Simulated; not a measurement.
# V_Al-O_N (−2) in a 54-atom cell of AlN (F-43m), part 2 of 2

Wanted: the geometry of V_Al-O_N at charge −2 in AlN (F-43m), and the states that it brings. We take a cell of 54 host atoms with 1 site emptied and O put on another atom's site.

Plane-wave PAW DFT, r2SCAN; relaxation and single points of a defect supercell at fixed charge in a uniform background.

So far: Set-up; Relaxing the atoms, r2SCAN.

**3. Levels and charges at this geometry**

Level of this step: plane-wave PAW DFT, r2SCAN; single point of a charged defect supercell on the structure relaxed with r2SCAN; PAW set soft_1.

Defect states can disperse in a cell of this size, so the energy is taken again at a 2×2×2 shifted mesh, on the relaxed structure. This run also reports how far each state near the gap is spread, and the spin density at the nuclei.

The sampling is now a 2×2×2 shifted mesh.

The input, qm2_M2.point/input.yaml:

```yaml
crystal:
  checkpoint: "../qm2_M2.relax.run"
  host: checkpoint
total_charge: -2
basis:
  ecutwfc: 500
  xc_grid: 2
hamiltonian:
  xc: r2scan
  pseudopotentials: { kind: paw, paw: { folder: soft_1 } }
kpoints:
  mp_grid: { grid: [2, 2, 2], shift: [0.5, 0.5, 0.5] }
magnetization:
  spin_polarized: true
  initial_magnetization: 2
  spin_locking: { lock_magnetization: hard }
scf:
  occupations: { method: fermi_dirac, width: 0.01 }
  max_iter: 80
output:
  forces: true
  eigenvalues: true
  charged_corrections:
    epsilon: 4.64
    static_epsilon: 8.51
    defect_position: [0.375, 0.541667, 0.708333]
  eigenstates: { localisation: true }
  populations: true
  efg: {}
checkpoint:
  read: "../qm2_M2.relax.run"
  write: "../qm2_M2.point.run"
  compress: false
  write_wavefunctions: false
  write_every: 100000
```

The run is started by

```console
dft run input.yaml --threads 4 --pin off --max-ram 7536MiB --backend cpu --events-out ev --progress --plain --runs-dir out
```

Numbers of over 12 decimals in the logs are rounded to 6 here.

What it wrote:

```text
[...]
crystal.checkpoint: the structure is that of <dir>, a `relax` run, at its step 6: its result, under r2scan at a charge of -2 e; 53 atoms read, 0 with a starting moment; crystal.structure_sha256 for this input is
[...]
Crystal: 53 atoms, lattice volume = 563.102 Å³
Basis set: ecut = 500 eV, 14331 PW (Γ), exchange–correlation on 144×144×144 points (8 copies of the dense FFT grid, shifted against one another)
Bands: 162, of which v1, the nominal top of the filled ones, is band 108 counted from 1 (107 counted from 0)
Symmetry: 1 space group operations
[...]
k-points: 4 of 8 (time reversal used)
[...]
Stability of the state it starts from, as read at its close in the collinear treatment: not read, because the mixer in use, unlike msr1, does not test its closes by its own steps (another_mixer); its run was given moments
Starting moments: Σ|m| = 2 μB on 53 of 53 sites; this step starts from the density that it was given
[...]
SCF iter  13: F=-24685.178662 eV  HF=-24685.178662 eV  |F-HF|=1.45e-9  |Δ(HF+E_count)|=   2.22e-8  Δρ=1.01e-6 (↑9.69e-7 ↓1.01e-6)  dr2=1.47e-8  dr2_τ=1.97e-10  dr2_m=5.48e-10  M=2.000 μB ∫|m|=2.141 μB  ethr=4.02e-11  ⟨swp⟩=3.2  Hψ=2862  notcnv=0
SCF 1 converged in 13 iterations: F = -24685.178662 eV  dr2 = 1.47e-8
[...]
this state was not tested for a lower state beside it, because the mixer in use, unlike msr1, does not test its closes by its own steps (another_mixer; see scf.mixing.algorithm and scf.lower_state_search)
SCF converged after 13 iterations
Magnetization: 2.0000 μB (109.0000 up, 107.0000 down)
Absolute magnetization: 2.1443 μB (∫|ρ↑−ρ↓|, with the PAW one-centre terms)
[...]
Per-site moments (μB) at R_I (Å): [(0.00224522, 0.766543), (0.00108623, 0.778947), (0.00214761, 0.769450), [... 50 left out ...]
Free energy (F): -24685.178662 eV
[...]
Internal energy: -24685.178662 eV  (E = F + TS)
E sigma→0 (E₀):  -24685.178662 eV
Fermi energy:    9.198376 (↑ 10.677706, ↓ 7.988630) eV
[...]
--- Forces (eV/Å), atoms counted from 1 ---
  atom   1  Al     0.10191136     0.05930131    -0.03761278
  atom   2  N     -0.05341638    -0.03760615    -0.03214075
  [... 15 atoms left out ...]
  atom  18  N     -0.06955112     0.01735004     0.06690775
  [... 6 atoms left out ...]
  atom  25  Al     0.01636886     0.06391244    -0.01676642
  [... 3 atoms left out ...]
  atom  29  Al     0.06788104     0.00332830     0.07751503
  atom  30  O      0.00692942    -0.05207105     0.09489372
  atom  31  Al     0.16440749     0.16059737    -0.14969322
  [... 2 atoms left out ...]
  atom  34  N      0.09059068     0.10012415    -0.06792736
  atom  35  N     -0.15665169    -0.16350435    -0.13794587
  [... 10 atoms left out ...]
  atom  46  Al     0.23367878    -0.22705119    -0.23434466
  [... 3 atoms left out ...]
  atom  50  Al     0.06700416    -0.17010085     0.05824186
  [... 1 atom left out ...]
  atom  52  Al    -0.15865504     0.05052707     0.17563238
  [... 1 atom left out ...]
  max |Σ_I F_I| component: 2.32e-2 eV/Å
--- PAW observables at the nuclei: V_zz in 10²¹ V/m², potentials from the cell's mean, atoms counted from 1 ---
  [... 34 lines on atoms farther from the defect left out ...]
  atom  18  N  V_zz =    +7.803414   η = 0.0610   by run symmetry: allowed
            electrostatic potential = -515.865735 V   contact ρ = 1413.587021 e/Å³   contact ρ_s (e/Å³): all electrons +0.780474, valence +1.519074
  [... 12 lines on atoms farther from the defect left out ...]
  atom  25  Al V_zz =    +1.540248   η = 0.5363   by run symmetry: allowed
[...]
atom  29  Al V_zz =    +1.705709   η = 0.4689   by run symmetry: allowed
[...]
atom  30  O  V_zz =    -6.968377   η = 0.0993   by run symmetry: allowed
[...]
atom  31  Al V_zz =    -2.475634   η = 0.2275   by run symmetry: allowed
[...]
atom  34  N  V_zz =    -0.761097   η = 0.8253   by run symmetry: allowed
[...]
atom  35  N  V_zz =    -0.758500   η = 0.7270   by run symmetry: allowed
[...]
atom  46  Al V_zz =    +2.206769   η = 0.1427   by run symmetry: allowed
[...]
atom  50  Al V_zz =    -2.295117   η = 0.2632   by run symmetry: allowed
[...]
atom  52  Al V_zz =    -2.501192   η = 0.1828   by run symmetry: allowed
[...]
--- Charged-cell corrections in eV (Makov–Payne, q = -2.000 e, ε = 4.640 of the electrons, 8.510 with the ions) ---
[...]
E_corr1          = +2.170906  (monopole, q²α_M/2εL)
  F Makov-Payne    = n/a  (the rows are of the electrons' constant alone; dft place-levels tells what screens the charge)
[...]
--- Band table (eV; the first three rows and the last of 8) ---
[...]
[... further k-points left out ...]
--- Löwdin populations: 53 sites ---
  site symbol       q [e]    m [muB]
     0     Al      1.9105     0.0178
     1      N      6.0631     0.0022
  [... 15 atoms left out ...]
    17      N      5.8041     0.7411
  [... 6 atoms left out ...]
    24     Al      1.8442     0.0061
  [... 3 atoms left out ...]
    28     Al      1.8421     0.0063
    29      O      6.8464     0.0058
    30     Al      1.9171     0.0020
  [... 2 atoms left out ...]
    33      N      6.0702     0.1162
    34      N      6.0792     0.1047
  [... 10 atoms left out ...]
    45     Al      1.9086     0.1005
  [... 3 atoms left out ...]
    49     Al      1.9188     0.0093
  [... 1 atom left out ...]
    51     Al      1.9154     0.0102
  [... 1 atom left out ...]
  spilling = 0.008869 (of n_electrons = 216.000000)
```

The job ended after 2 min (4 threads of Arm Neoverse V1, shared host; peak memory 2.9 GiB).

The column dr2 measures how far the density is from self-consistency, as an energy; F and HF (Harris–Foulkes) agree once it is small.

Under r2SCAN at a 2×2×2 shifted mesh the largest force component on this structure is 0.26 eV/Å, so it isn't at rest in these settings.

From eigenstates.tsv, first k-point; energies on the run's zero. The participation number counts the atoms that a state is spread over, of 53; bands count from 0.

```csv
spin,band,energy (eV),occupation,participation,largest share on,share
down,101,6.113,1.00,20.1,N18,0.12
down,102,6.187,1.00,12.5,N35,0.18
down,103,6.255,1.00,13.9,N35,0.20
down,104,6.272,1.00,17.7,N34,0.14
down,105,6.940,1.00,6.3,N35,0.30
down,106,7.777,1.00,4.1,N35,0.36
down,107,8.422,0.00,2.8,N18,0.57
down,108,11.422,0.00,39.9,Al46,0.05
down,109,11.531,0.00,46.3,O30,0.03
down,110,11.640,0.00,47.7,Al7,0.03
down,111,11.691,0.00,46.9,N43,0.04
up,103,6.150,1.00,13.7,N35,0.19
up,104,6.214,1.00,12.2,N35,0.22
up,105,6.331,1.00,19.0,N34,0.15
up,106,7.035,1.00,4.4,N35,0.43
up,107,7.546,1.00,3.4,N34,0.48
up,108,10.208,1.00,15.6,Al5,0.11
up,109,11.471,0.00,46.0,Al25,0.03
up,110,11.564,0.00,47.5,Al7,0.04
up,111,11.625,0.00,46.1,N43,0.04
up,112,12.032,0.00,46.2,Al38,0.05
up,113,12.306,0.00,42.7,Al7,0.04
```

Under r2SCAN at the first k-point of a 2×2×2 shifted mesh, the highest filled state is spin up, spread over 16 of 53 atoms, and the lowest empty one, 1.79 eV below it, is spin down, spread over 3 of 53 atoms.

Löwdin populations of the atoms near the centre, and their excess over far atoms of the same element, which can also hold differences between inequivalent host sites (the log counts sites from 0):

```
atom  distance from the centre (Å)  electrons  excess
 O30                          1.22      6.846       -
Al25                          2.37      1.844  -0.082
Al29                          2.38      1.842  -0.084
Al46                          2.50      1.909  -0.017
 N35                          2.53      6.079   0.014
 N34                          2.53      6.070   0.005
 N18                          2.65      5.804  -0.261
Al52                          3.19      1.915  -0.011
```

The largest moments in the atoms' spheres: N18 0.50, N34 0.08, N35 0.07, N41 0.04, N49 0.04, N53 0.04 μB.

Contact couplings A = (2/3) μ0 ge μB gN μN ρs / (2S h), for each element's most abundant magnetic isotope:

| atom | isotope | distance from the centre (Å) | contact spin density (e/Å³) | A (MHz) |
| --- | --- | --- | --- | --- |
| N18 | 14N | 2.65 | 0.780 | 18.7 |
| Al13 | 27Al | 3.22 | -0.163 | -14.0 |
| Al17 | 27Al | 3.24 | -0.153 | -13.2 |
| N41 | 14N | 3.91 | 0.454 | 10.9 |
| N10 | 14N | 5.40 | 0.365 | 8.7 |
| N6 | 14N | 4.46 | 0.363 | 8.7 |
| N4 | 14N | 4.46 | 0.356 | 8.5 |
| N47 | 14N | 3.22 | 0.344 | 8.2 |
| N45 | 14N | 3.22 | 0.339 | 8.1 |
| Al46 | 27Al | 2.50 | 0.0681 | 5.9 |

From the caveats of place-levels on the r2SCAN run of this state at a 2×2×2 shifted mesh, each cut to its opening words:

- charge −2 (2 μB): it parts from the run at its places by a charge that spreads by about 1.8 Å along one vector (1.3 Å or more is wide), by the spins about the atoms, where the [...]
- charge −2 (2 μB): the host's ions (past the first shell or, of a walk that freed a part, those that it held) aren't shown at rest: they stand up to 0.153 Å off their sites, 0.32 [...]
- charge −2 (2 μB): the far atoms show a dipole or second moment of the defect's charge, for which the correction takes or leaves out 0.297 eV: further moments aren't read, and [...]
- charge −2 (2 μB): its displacements don't fall off away from the defect: farther atoms stand 0.037 Å off the host's places
- charge −2 (2 μB): its moments are held at its close (magnetization.spin_locking), by a field of 1.009 eV a Bohr magneton, and its energy and levels are of the state that this [...]
- charge −2 (2 μB): flagged: stability check not made

**4. What came out**

| Property | Result |
| --- | --- |
| charge | −2 |
| total moment | 2.00 μB, locked in the input |
| energy over the lowest state of this charge, uncorrected | 3.04 eV |
| energy gained in the first finished relaxation of this state as set up | 2.65 eV, from the randomly displaced start |
| largest displacement from the ideal sites | 0.28 Å |
| atoms nearest to the centre | O 1.22, Al 2.37, Al 2.38, Al 2.50, N 2.53, N 2.53 Å |
| correction by place-levels, image charge and alignment (r2SCAN) | 1.79 eV |
| highest filled state at the first k-point | spin up, spread over 16 of 53 atoms |
| lowest empty state at the first k-point | 1.79 eV below it, spin down, spread over 3 of 53 atoms |

**Reading.** At charge −2 the cell relaxes by 2.65 eV from its start (a figure that depends in part on that start) in its first finished relaxation; after the last one (r2SCAN) atoms stand up to 0.28 Å from the ideal sites; at the first k-point the highest filled state is spread over 16 of 53 atoms and the lowest empty one lies 1.79 eV below it. place-levels (r2SCAN) holds charge −2 at 0 μB (lowest) and 2 μB (2.94 eV over the lowest), and puts (−1/−2) at 2.50 eV and (−2/−3) at 4.75 eV (with band filling) above the valence top, with a gap of 3.92 eV. Another run of this charge, with another spin or start, lies 3.04 eV lower under r2SCAN at a 2×2×2 shifted mesh, so this is not the ground state. The energy fell by 2.652 eV from the randomly displaced start; against the sites as typed, N18 ends farthest off, by 0.28 Å, once the mean shift is taken out. What this leaves open: r2SCAN makes the gap too small and tends to spread out bound carriers; force components of up to 0.26 eV/Å remain in a run at the final settings.

[Logs are printed without paths, hosts, clocks, repeated set-up lines and the standing remarks that a program may print on its own settings, such as how far it seeks lower states.]

[Hosts, paths, dates, database ids (printed as entryN), source tags and the programs' standing remarks are cut or masked in the printed files.]

[A defect's name tells the site on which it was built; relaxed atoms can leave that site.]

[For some hosts the program warned that the k-mesh of the response run may be too coarse for force constants and the static dielectric constant; such warnings are not shown here.]
